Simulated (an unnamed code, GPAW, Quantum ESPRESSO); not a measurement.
# CdF2: valence-band photoemission, part 3 of 7

What would valence photoemission of CdF2 look like, and what sets its shape? Spin–orbit coupling is left out of the bands throughout.

unnamed code, Quantum ESPRESSO 7.5 and GPAW 26.7.0; DFT, LDA, plane-wave PAW, default files, scalar-relativistic (the session's first sound run).

So far, gap on the k-mesh (eV): step 2 (the base run, LDA) 2.81; step 3 (with PBEsol) 2.94; step 4 (a coarser DOS mesh, LDA) 2.81.

## Step 5: The same cell in Quantum ESPRESSO

This step: DFT, LDA, plane waves, ultrasoft GBRV pseudopotentials, scalar-relativistic (Quantum ESPRESSO 7.5).

The main run's cell is run in Quantum ESPRESSO, with other potentials, to see which digits hang on the program.

scf.in

```
&control
  calculation = 'scf'
  prefix = 'pes'
  outdir = './tmp'
  pseudo_dir = './pp'
  tprnfor = .true.
  tstress = .true.
/
&system
  ibrav = 0
  nat = 3
  ntyp = 2
  ecutwfc = 40.0
  ecutrho = 200.0
  occupations = 'smearing'
  nbnd = 23
  smearing = 'fd'
  degauss = 0.00147
/
&electrons
  conv_thr = 3e-09
  mixing_beta = 0.5
  electron_maxstep = 120
/
ATOMIC_SPECIES
Cd 112.4140 cd_lda_v1.uspp.F.UPF
F 18.9984 f_lda_v1.4.uspp.F.UPF
CELL_PARAMETERS angstrom
 0.000000000 2.694000000 2.694000000
 2.694000000 0.000000000 2.694000000
 2.694000000 2.694000000 0.000000000
ATOMIC_POSITIONS crystal
Cd 0.000000000 0.000000000 0.000000000
F 0.750000000 0.750000000 0.750000000
F 0.250000000 0.250000000 0.250000000
K_POINTS automatic
8 8 8 0 0 0
```

The run is started by

```
OMP_NUM_THREADS=1 mpirun -n 2 pw.x -nk 2 -in scf.in > scf.out
```

Output:

```text
Program PWSCF v.7.5 starts

     This program is part of the open-source Quantum ESPRESSO suite
     for quantum simulation of materials; please cite
         "P. Giannozzi et al., J. Phys.:Condens. Matter 21 395502 (2009);
         "P. Giannozzi et al., J. Phys.:Condens. Matter 29 465901 (2017);
         "P. Giannozzi et al., J. Chem. Phys. 152 154105 (2020);
          URL
     in publications or presentations arising from this work. More details at

     Parallel version (MPI & OpenMP), running on       2 processor cores
     Number of MPI processes:                 2
     Threads/MPI process:                     1

     MPI processes distributed on     1 nodes
     105280 MiB available memory on the printing compute node when the environment starts

     Current dimensions of program PWSCF are:
     Max number of different atomic species (ntypx) = 10
     Max number of k-points (npk) =  40000
     Max angular momentum in pseudopotentials (lmaxx) =  4
     Message from routine setup:
     using ibrav=0 with symmetry is DISCOURAGED, use correct ibrav instead

     K-points division:     npool     =       2
     Subspace diagonalization in iterative solution of the eigenvalue problem:
     a serial algorithm will be used

     G-vector sticks info
     --------------------
     sticks:   dense  smooth     PW     G-vecs:    dense   smooth      PW
     Sum         721     583    187                12627     9185    1639

     Using Slab Decomposition

     bravais-lattice index     =            0
     lattice parameter (alat)  =       7.1997  a.u.
     unit-cell volume          =     263.8878 (a.u.)^3
     number of atoms/cell      =            3
     number of atomic types    =            2
     number of electrons       =        26.00
     number of Kohn-Sham states=           23
     kinetic-energy cutoff     =      40.0000  Ry
     charge density cutoff     =     200.0000  Ry
     scf convergence threshold =      3.0E-09
     mixing beta               =       0.5000
     number of iterations used =            8  plain     mixing
     Exchange-correlation=  SLA  PZ   NOGX NOGC
                           (   1   1   0   0   0   0   0)

     celldm(1)=   7.199651  celldm(2)=   0.000000  celldm(3)=   0.000000
     celldm(4)=   0.000000  celldm(5)=   0.000000  celldm(6)=   0.000000

     crystal axes: (cart. coord. in units of alat)
               a(1) = (   0.000000   0.707107   0.707107 )
               a(2) = (   0.707107   0.000000   0.707107 )
               a(3) = (   0.707107   0.707107   0.000000 )

     reciprocal axes: (cart. coord. in units 2 pi/alat)
               b(1) = ( -0.707107  0.707107  0.707107 )
               b(2) = (  0.707107 -0.707107  0.707107 )
               b(3) = (  0.707107  0.707107 -0.707107 )

     PseudoPot. # 1 for Cd read from file:
     ./pp/cd_lda_v1.uspp.F.UPF
     Pseudo is Ultrasoft + core correction, Zval = 12.0
     Generated by new atomic code, or converted to UPF format
     Using radial grid of  889 points,  6 beta functions with:
                l(1) =   0
                l(2) =   0
                l(3) =   1
                l(4) =   1
                l(5) =   2
                l(6) =   2
     Q(r) pseudized with  6 coefficients,  rinner =    1.000   1.000   1.000
                                                       1.000   1.000

     PseudoPot. # 2 for F  read from file:
     ./pp/f_lda_v1.4.uspp.F.UPF
     Pseudo is Ultrasoft, Zval =  7.0
     Generated by new atomic code, or converted to UPF format
     Using radial grid of  799 points,  4 beta functions with:
                l(1) =   0
                l(2) =   0
                l(3) =   1
                l(4) =   1
     Q(r) pseudized with  8 coefficients,  rinner =    0.950   0.950   0.950

     atomic species   valence    mass     pseudopotential
     Cd               12.00   112.41400     Cd( 1.00)
     F                 7.00    18.99840     F ( 1.00)

     48 Sym. Ops., with inversion, found

   Cartesian axes

     site n.     atom                  positions (alat units)
         1        Cd     tau(   1) = (   0.0000000   0.0000000   0.0000000  )
         2        F      tau(   2) = (   1.0606602   1.0606602   1.0606602  )
         3        F      tau(   3) = (   0.3535534   0.3535534   0.3535534  )

     number of k points=    29  Fermi-Dirac smearing, width (Ry)=  0.0015
                       cart. coord. in units 2pi/alat
        k(    1) = (   0.0000000   0.0000000   0.0000000), wk =   0.0039062
        k(    2) = (   0.0883883   0.0883883  -0.0883883), wk =   0.0312500
        k(    3) = (   0.1767767   0.1767767  -0.1767767), wk =   0.0312500
        k(    4) = (   0.2651650   0.2651650  -0.2651650), wk =   0.0312500
        k(    5) = (  -0.3535534  -0.3535534   0.3535534), wk =   0.0156250
        k(    6) = (   0.1767767   0.0000000   0.0000000), wk =   0.0234375
        k(    7) = (   0.2651650   0.0883883  -0.0883883), wk =   0.0937500
        k(    8) = (   0.3535534   0.1767767  -0.1767767), wk =   0.0937500
        k(    9) = (  -0.2651650  -0.4419417   0.4419417), wk =   0.0937500
        k(   10) = (  -0.1767767  -0.3535534   0.3535534), wk =   0.0937500
        k(   11) = (  -0.0883883  -0.2651650   0.2651650), wk =   0.0937500
        k(   12) = (   0.0000000  -0.1767767   0.1767767), wk =   0.0468750
        k(   13) = (   0.3535534   0.0000000   0.0000000), wk =   0.0234375
        k(   14) = (   0.4419417   0.0883883  -0.0883883), wk =   0.0937500
        k(   15) = (  -0.1767767  -0.5303301   0.5303301), wk =   0.0937500
        k(   16) = (  -0.0883883  -0.4419417   0.4419417), wk =   0.0937500
[...]
k(   22) = (   0.3535534   0.1767767   0.0000000), wk =   0.0937500
        k(   23) = (  -0.2651650  -0.4419417   0.6187184), wk =   0.1875000
        k(   24) = (  -0.1767767  -0.3535534   0.5303301), wk =   0.0937500
        k(   25) = (  -0.1767767  -0.5303301   0.7071068), wk =   0.0937500
        k(   26) = (  -0.0883883  -0.4419417   0.6187184), wk =   0.1875000
        k(   27) = (   0.0000000  -0.3535534   0.5303301), wk =   0.0937500
        k(   28) = (  -0.7071068   0.1767767  -0.0000000), wk =   0.0468750
        k(   29) = (  -0.7071068   0.3535534   0.0000000), wk =   0.0234375

     Dense  grid:    12627 G-vectors     FFT dimensions: (  36,  36,  36)

     Smooth grid:     9185 G-vectors     FFT dimensions: (  30,  30,  30)

     Check: negative core charge=   -0.000002

[...]

     total energy              =    -211.78972291 Ry
     estimated scf accuracy    <       0.00000003 Ry

     iteration #  7     ecut=    40.00 Ry     beta= 0.50
     Davidson diagonalization with overlap
     ethr =  1.17E-10,  avg # of iterations =  4.5

     negative rho (up, down):  2.174E-02 0.000E+00

     End of self-consistent calculation

          k = 0.0000 0.0000 0.0000 (  1139 PWs)   bands (ev):

   -16.1344 -14.9593  -1.2596  -1.2596  -1.2596   0.0352   0.0352   3.3159
     3.3159   3.3159   3.8958   3.8958   3.8958   7.1064  16.6213  16.6213
    16.6213  21.4287  23.9889  23.9889  27.4570  27.4571  27.4572

          k = 0.0884 0.0884-0.0884 (  1131 PWs)   bands (ev):

   -16.0817 -15.0053  -1.1987  -1.1987  -1.0891   0.0150   0.0150   2.8258
     3.2170   3.2170   3.7652   3.8979   3.8979   7.7080  15.9010  16.8560
    16.8560  22.4552  23.5554  23.5554  27.1942  27.4347  27.4347

          k = 0.1768 0.1768-0.1768 (  1122 PWs)   bands (ev):

   -15.9379 -15.1306  -1.0568  -1.0568  -0.6271  -0.0032  -0.0032   2.0648
     2.9321   2.9321   3.2064   3.9246   3.9246   9.0308  14.7353  17.4620
    17.4620  22.8601  22.8601  23.4123  26.1687  27.3912  27.3912

          k = 0.2652 0.2652-0.2652 (  1131 PWs)   bands (ev):

   -15.7391 -15.3078  -0.9383  -0.9383  -0.0367   0.0512   0.0512   1.5488
     2.4468   2.5883   2.5883   3.9632   3.9632  10.4504  13.7096  18.1425
    18.1425  22.3822  22.3822  22.9267  25.4497  27.3671  27.3671

          k =-0.3536-0.3536 0.3536 (  1158 PWs)   bands (ev):

   -15.5541 -15.4829  -0.9018  -0.9018   0.1078   0.1078   0.2896   1.4546
     1.9629   2.4235   2.4235   3.9802   3.9802  11.2521  13.1116  18.4547
    18.4547  22.2184  22.2184  22.5652  25.1961  27.3703  27.3703

          k = 0.1768 0.0000 0.0000 (  1134 PWs)   bands (ev):

   -16.0654 -15.0185  -1.1713  -1.1713  -1.0410  -0.0554   0.0532   2.7235
     3.0980   3.0980   3.8871   3.9087   3.9087   7.8555  15.7590  16.8971
    16.8971  22.1079  23.5734  24.0962  26.8051  27.6928  27.6934

          k = 0.2652 0.0884-0.0884 (  1126 PWs)   bands (ev):

   -15.9561 -15.1111  -1.0429  -1.0409  -0.6914  -0.1518   0.0647   2.0862
     2.7915   2.8337   3.7059   3.8865   3.9571   8.8594  14.9332  17.2782
    17.3184  21.3112  23.8076  24.7392  26.3753  26.9894  27.9244

          k = 0.3536 0.1768-0.1768 (  1119 PWs)   bands (ev):

   -15.7832 -15.2606  -0.9037  -0.9028  -0.1827  -0.1387   0.0975   1.4880
     2.4311   2.4465   3.2128   3.9060   4.0044  10.2074  14.0847  17.6930
    17.9145  20.5944  23.2508  24.7813  26.1989  26.4178  27.6914

          k =-0.2652-0.4419 0.4419 (  1129 PWs)   bands (ev):

[...]
18.3936  20.3751  22.6874  24.5935  25.9372  26.6562  27.0142

          k =-0.1768-0.3536 0.3536 (  1131 PWs)   bands (ev):

[...]
18.4391  20.8613  22.1981  24.7049  25.9810  26.6892  27.4164

          k =-0.0884-0.2652 0.2652 (  1119 PWs)   bands (ev):

[...]
17.9293  21.8015  22.1851  24.9076  26.4692  26.8140  27.6289

          k = 0.0000-0.1768 0.1768 (  1121 PWs)   bands (ev):

[...]
17.2544  22.6705  22.7251  24.2575  27.1156  27.1710  27.3072

          k = 0.3536 0.0000 0.0000 (  1118 PWs)   bands (ev):

[...]
17.5100  19.7943  24.4044  25.3890  26.7986  27.5327  27.5327

          k = 0.4419 0.0884-0.0884 (  1122 PWs)   bands (ev):

[...]
17.8982  18.8662  24.3012  24.9919  26.8414  27.2797  27.8759

          k =-0.1768-0.5303 0.5303 (  1121 PWs)   bands (ev):

[...]
18.3002  18.8318  23.8683  25.3105  26.3173  26.3697  27.9520

          k =-0.0884-0.4419 0.4419 (  1129 PWs)   bands (ev):

[...]
18.5402  19.3468  22.9665  25.8844  25.9785  26.2392  28.3098

          k = 0.0000-0.3536 0.3536 (  1125 PWs)   bands (ev):

[...]
k = 0.5303-0.0000 0.0000 (  1118 PWs)   bands (ev):

[...]
k =-0.0884-0.6187 0.6187 (  1127 PWs)   bands (ev):

[...]
k = 0.0000-0.5303 0.5303 (  1135 PWs)   bands (ev):

[...]
k =-0.7071 0.0000 0.0000 (  1138 PWs)   bands (ev):

[...]
k = 0.3536 0.1768 0.0000 (  1117 PWs)   bands (ev):

[...]
17.8163  20.2754  23.4416  25.8736  26.1286  26.9625  27.7844

          k =-0.2652-0.4419 0.6187 (  1128 PWs)   bands (ev):

[...]
18.0165  19.8890  22.9114  25.7969  26.3027  26.5360  27.7234

          k =-0.1768-0.3536 0.5303 (  1128 PWs)   bands (ev):

[...]
17.9069  19.9405  22.7156  26.0106  26.1098  26.3559  27.3118

          k =-0.1768-0.5303 0.7071 (  1129 PWs)   bands (ev):

[...]
17.3448  19.0203  24.1846  24.7474  26.1644  27.6505  28.8191

          k =-0.0884-0.4419 0.6187 (  1125 PWs)   bands (ev):

   -15.5541 -15.4376  -0.7774  -0.4249  -0.2268  -0.0363   0.0688   0.8589
     1.7942   2.2480   3.2158   3.7916   4.2648  11.9325  14.4384  15.9422
    17.0975  19.6392  23.6017  25.1008  25.5588  27.6351  29.1304

          k = 0.0000-0.3536 0.5303 (  1126 PWs)   bands (ev):

   -15.5541 -15.4454  -0.7560  -0.4763  -0.2594   0.0294   0.0443   0.8295
     1.9533   2.6415   2.7487   3.8149   4.2159  11.7442  14.4791  15.9707
    17.4317  19.9393  22.9007  25.5332  25.7496  27.3649  28.8335

          k =-0.7071 0.1768-0.0000 (  1126 PWs)   bands (ev):

   -15.5942 -15.3877  -0.9521  -0.2434  -0.2113  -0.0121   0.1297   0.9150
     1.5989   1.7727   3.7480   3.7945   4.3082  12.0908  14.2610  15.5976
    17.3562  19.0645  24.3142  25.0524  25.2003  27.5563  31.0895

          k =-0.7071 0.3536 0.0000 (  1124 PWs)   bands (ev):

   -15.4925 -15.4925  -0.6822  -0.3239  -0.2403  -0.0936  -0.0936   0.8077
     1.7296   2.7740   2.7740   3.7045   4.3498  12.1259  15.4179  15.7008
    15.7008  20.2032  23.2311  25.1609  25.1609  29.0240  29.0240

     the Fermi energy is     5.9893 ev

!    total energy              =    -211.78972294 Ry
     estimated scf accuracy    <          1.3E-09 Ry
     smearing contrib. (-TS)   =       0.00000000 Ry
     internal energy E=F+TS    =    -211.78972294 Ry

     The total energy is F=E-TS. E is the sum of the following terms:
     one-electron contribution =     -60.17738841 Ry
     hartree contribution      =      51.65780906 Ry
     xc contribution           =     -57.34560592 Ry
     ewald contribution        =    -145.92453767 Ry

     convergence has been achieved in   7 iterations

     negative rho (up, down):  2.174E-02 0.000E+00

     Forces acting on atoms (cartesian axes, Ry/au):

     atom    1 type  1   force =     0.00000000    0.00000000    0.00000000
     atom    2 type  2   force =     0.00000000   -0.00000000    0.00000000
     atom    3 type  2   force =     0.00000000    0.00000000   -0.00000000

     Total force =     0.000000     Total SCF correction =     0.000000

     Computing stress (Cartesian axis) and pressure

     negative rho (up, down):  2.174E-02 0.000E+00
          total   stress  (Ry/bohr**3)                   (kbar)     P=      -57.08
  -0.00038802   0.00000000   0.00000000          -57.08        0.00        0.00
   0.00000000  -0.00038802   0.00000000            0.00      -57.08        0.00
   0.00000000   0.00000000  -0.00038802            0.00        0.00      -57.08

     XML data file, charge density, pseudopotentials, collected wavefunctions

     Called by init_run:

     Called by electrons:

     Called by c_bands:

     Called by *egterg:

     Called by h_psi:

     General routines

     Parallel routines

=------------------------------------------------------------------------------=
   JOB DONE.
=------------------------------------------------------------------------------=
```

Numbers from this step:

```
free energy       : -2881.5460 eV
Fermi energy      : 5.989 eV
pressure          : -5.708 GPa
gap on the k-mesh : 2.757 eV
```

At this level the gap is 2.76 eV on the k-mesh of the self-consistent run, which can miss the band edges.

[end of part 3 of 7]

[Logs are printed without paths, hosts, clocks, repeated set-up lines and the standing remarks that a program may print on its own settings, such as how far it seeks lower states.]

[Hosts, paths, dates, database ids (printed as entryN), source tags and the programs' standing remarks are cut or masked in the printed files.]

[Maps of the electrostatic potential energy from the unnamed code leave out the sawtooth potential of an applied field or a dipole correction, so their vacuum need not be flat; work functions include it.]

[Peak lists hold at most the 14 tallest peaks of each spectrum; further lines can be left out.]
